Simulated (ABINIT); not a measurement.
# Beyond one shot: Diamond (Fd-3m, 2 atoms a cell), part 3 of 3

Wanted: G0W0 and self-consistent gaps of Diamond (Fd-3m, 2 atoms a cell), with the cost of the cycles.

ABINIT 10.8.3; LDA and many-body steps on it, plane waves. Known limits of the many-body steps: not at the basis limit; coarse k mesh.

So far. Step 11 (QSGW, cycle 3): Against the cycle before, the gap moves by +0.034 eV.

## (13) Screening, 6×6×6 mesh, 22 bands, screening to 108.8 eV

This step: RPA screening on LDA from quasiparticle energies and orbitals, plane waves, norm-conserving pseudopotentials.

The input, run.abi:

```
acell 3*1.0 Angstrom
rprim 
  -0.000000000000 1.783370000000 1.783370000000
  1.783370000000 -0.000000000000 1.783370000000
  1.783370000000 1.783370000000 0.000000000000
ntypat 1
znucl 6
natom 2
typat 1 1
xred 
  -0.000000000000 0.000000000000 0.000000000000
  0.250000000000 0.250000000000 0.250000000000
pp_dirpath "pseudos"
pseudos "C.upf"
ecut 37
ngkpt 6 6 6
nshiftk 1
shiftk 0 0 0
kptopt 1
chksymbreak 0
istwfk *1
occopt 1
irdwfk 1
optdriver 3
nband 22
ecuteps 4
inclvkb 2
awtr 1
symchi 1
irdqps 1
gwcalctyp 28
nqptdm 15
qptdm 
  0.1666666667 0.0000000000 0.0000000000
  0.3333333333 0.0000000000 0.0000000000
  0.5000000000 0.0000000000 0.0000000000
  0.1666666667 0.1666666667 0.0000000000
  0.3333333333 0.1666666667 0.0000000000
  0.5000000000 0.1666666667 0.0000000000
  -0.3333333333 0.1666666667 0.0000000000
  -0.1666666667 0.1666666667 0.0000000000
  0.3333333333 0.3333333333 0.0000000000
  0.5000000000 0.3333333333 0.0000000000
  -0.3333333333 0.3333333333 0.0000000000
  0.5000000000 0.5000000000 0.0000000000
  0.5000000000 0.3333333333 0.1666666667
  -0.3333333333 0.3333333333 0.1666666667
  -0.3333333333 0.5000000000 0.1666666667
indata_prefix "in"
outdata_prefix "out"
tmpdata_prefix "tmp"
```

The input, mrgscr.stdin:

```
2
merged
q0_SCR
out_SCR
1
```

On the command line:

```bash
$ OMP_NUM_THREADS=1 mpirun -n 4 abinit run.abi > log; mrgscr < mrgscr.stdin
```

The program printed:

```text
.Version 10.8.3 of ABINIT. v10.8.2 released Aug 2026.

 Symmetries : space group Fd -3 m (#227); Bravais cF (face-center cubic)
[... echo of the input left out ...]
== DATASET  1 ==================================================================
-   mpi_nproc: 4, omp_nthreads: 1 (-1 if OMP is not activated)

--- !DatasetInfo
iteration_state: {dtset: 1, }
dimensions: {natom: 2, nkpt: 16, mband: 22, nsppol: 1, nspinor: 1, nspden: 1, mpw: 869, }
cutoff_energies: {ecut:  37.0, pawecutdg:  -1.0, }
[...]
q-point number  1        q = ( 0.166667, 0.000000, 0.000000) [r.l.u.]
--------------------------------------------------------------------------------
[... chi0 elements left out ...]
  Average fulfillment of the sum rule on Im[epsilon] for q-point    2 :    102.21  [%]

--------------------------------------------------------------------------------
  q-point number  2        q = ( 0.333333, 0.000000, 0.000000) [r.l.u.]
--------------------------------------------------------------------------------
[... chi0 elements left out ...]
  Average fulfillment of the sum rule on Im[epsilon] for q-point    3 :     89.01  [%]

 [... 13 further q-points ...]
```

Wall time 2.9 s (4 MPI ranks of Arm Neoverse V2, shared host); peak memory 0.09 GiB.

Numbers from this step:

```yaml
plasma_frequency: 31.18 eV
plane_waves_in_the_screening_matrix: 27
```

This screening reads the quasiparticle levels of the cycle before.

## (14) QSGW, cycle 4

This step: QSGW on LDA, plane waves, norm-conserving pseudopotentials.

run.abi: that of step 13 with these lines changed.

```diff
@@ -23,12 +23,10 @@
 irdwfk 1
-optdriver 3
+optdriver 4
 nband 22
-ecuteps 4
-inclvkb 2
-awtr 1
-symchi 1
-irdqps 1
 gwcalctyp 28
-nqptdm 15
-qptdm 
+ecutsigx 37
+symsigma 0
+nkptgw 16
+kptgw 
+  0.0000000000 0.0000000000 0.0000000000
   0.1666666667 0.0000000000 0.0000000000
@@ -48,2 +46,23 @@
   -0.3333333333 0.5000000000 0.1666666667
+bdgw 
+  1 14
+  1 14
+  1 14
+  1 14
+  1 14
+  1 14
+  1 14
+  1 14
+  1 14
+  1 14
+  1 14
+  1 14
+  1 14
+  1 14
+  1 14
+  1 14
+ecuteps 4
+irdscr 1
+ppmodel 1
+irdqps 1
 indata_prefix "in"
```

On the command line:

```bash
$ OMP_NUM_THREADS=1 mpirun -n 4 abinit run.abi > log
```

The program printed:

```text
.Version 10.8.3 of ABINIT. v10.8.2 released Aug 2026.

 Symmetries : space group Fd -3 m (#227); Bravais cF (face-center cubic)
[... echo of the input left out ...]
== DATASET  1 ==================================================================
-   mpi_nproc: 4, omp_nthreads: 1 (-1 if OMP is not activated)

--- !DatasetInfo
iteration_state: {dtset: 1, }
dimensions: {natom: 2, nkpt: 16, mband: 22, nsppol: 1, nspinor: 1, nspden: 1, mpw: 869, }
cutoff_energies: {ecut:  37.0, pawecutdg:  -1.0, }
[...]
.  kptgw no:  3; Maximum DeltaE = (   1.147  -0.060) for band index: 13
[...]
.  kptgw no: 15; Maximum DeltaE = (   1.984   0.046) for band index: 13
.  kptgw no: 16; Maximum DeltaE = (  -2.365  -0.433) for band index: 13

== END DATASET(S) ==============================================================
================================================================================

 -outvars: echo values of variables after computation  --------
           etotal      0.0000000000E+00
            nband          22
             nkpt          16
          spgroup         227
 [... the other variables as echoed above ...]

 Calculation completed.
```

Elapsed: 33 s, on 4 MPI ranks; peak memory 0.84 GiB; 2.2 min of CPU time.

Numbers from this step:

| Item | Value |
| --- | --- |
| quasiparticle gap on the mesh | 5.823 eV |
| gap of the density functional on the mesh | 4.162 eV |
| k of the valence top | 0, 0, 0 |
| k of the conduction bottom | 0.3333, 0.3333, 0 |
| least direct quasiparticle gap on the computed points | 7.734 eV |

Against the cycle before, the gap moves by +0.001 eV.

## (15) Side by side

Times are wall times on 4 MPI ranks of Arm Neoverse V2, shared host, good to a factor of about two. A run's time includes the screening step that it read.

```
          run   mesh  bands  screening cutoff (eV)  DFT gap (eV)  gap on the mesh (eV)  direct (eV)  ε∞ used   time
         G0W0  6×6×6     22                  108.8         4.162                 5.399        7.214     5.97  4.5 s
QSGW, cycle 1  6×6×6     22                  108.8         4.162                 5.618        7.530     5.97   35 s
QSGW, cycle 2  6×6×6     22                  108.8         4.162                 5.788        7.700     5.14   36 s
QSGW, cycle 3  6×6×6     22                  108.8         4.162                 5.822        7.737     5.08   36 s
QSGW, cycle 4  6×6×6     22                  108.8         4.162                 5.823        7.734     5.06   37 s
```

## (16) What came out

```yaml
g0w0: 5.399 eV
qsgw_cycle_1: 5.618 eV
qsgw_cycle_2: 5.788 eV
qsgw_cycle_3: 5.822 eV
qsgw_cycle_4: 5.823 eV
known_limits: not at the basis limit; coarse k mesh
```

What this shows: Only the bands that the input lists are updated; the others, empty or deep, keep the functional's energies or take a rigid shift. QSGW ends at 5.82 eV, +0.42 eV from G0W0, after 4 cycles that took 2.4 min beside the first screening; the last moved the gap by 0.001 eV. Against experiment, by QSGW, cycle 4: the gap of 5.82 eV lies +0.32 eV from the measured 5.5 eV (kind not stated, quoted 2019); the gap of 5.82 eV lies +0.35 eV from the measured 5.47 eV (kind not stated, quoted 2024). These are gaps on the mesh, at modest bands and cutoff. The calculation has static nuclei and no excitons; a measured gap holds zero-point and thermal motion, which mostly lowers it. Bands and cutoff are finite, so the gap is not at the basis limit. The miss can reach some tenths of an eV and take either sign; the mesh is an error of its own. The 6×6×6 mesh is coarse for this cell, which bears on the long-range parts of exchange and screening. In the updated screening the q = 0 part is built from Kohn-Sham bands under a rigid shift, the other q from the quasiparticle levels.

[Paths, hosts, dates, memory and timing lines, banners, echoed tables and standing remarks are left out of the program output.]

[Logs are printed without paths, hosts, clocks, repeated set-up lines and the standing remarks that a program may print on its own settings, such as how far it seeks lower states.]

[Runs of the session that timed out or met a known fault of the program may be left out.]

[Hosts, paths, dates, database ids (printed as entryN), source tags and the programs' standing remarks are cut or masked in the printed files.]

[G0W0 gaps are taken among the corrected bands and points alone; a level outside them can change the order at an edge.]

[Where the unnamed code stands beside ABINIT at settings called matched, ABINIT's density can come from a denser mesh and the files from another edition; pairs whose starting gaps differed by over 0.03 eV were left out, so agreement reads better than it is.]
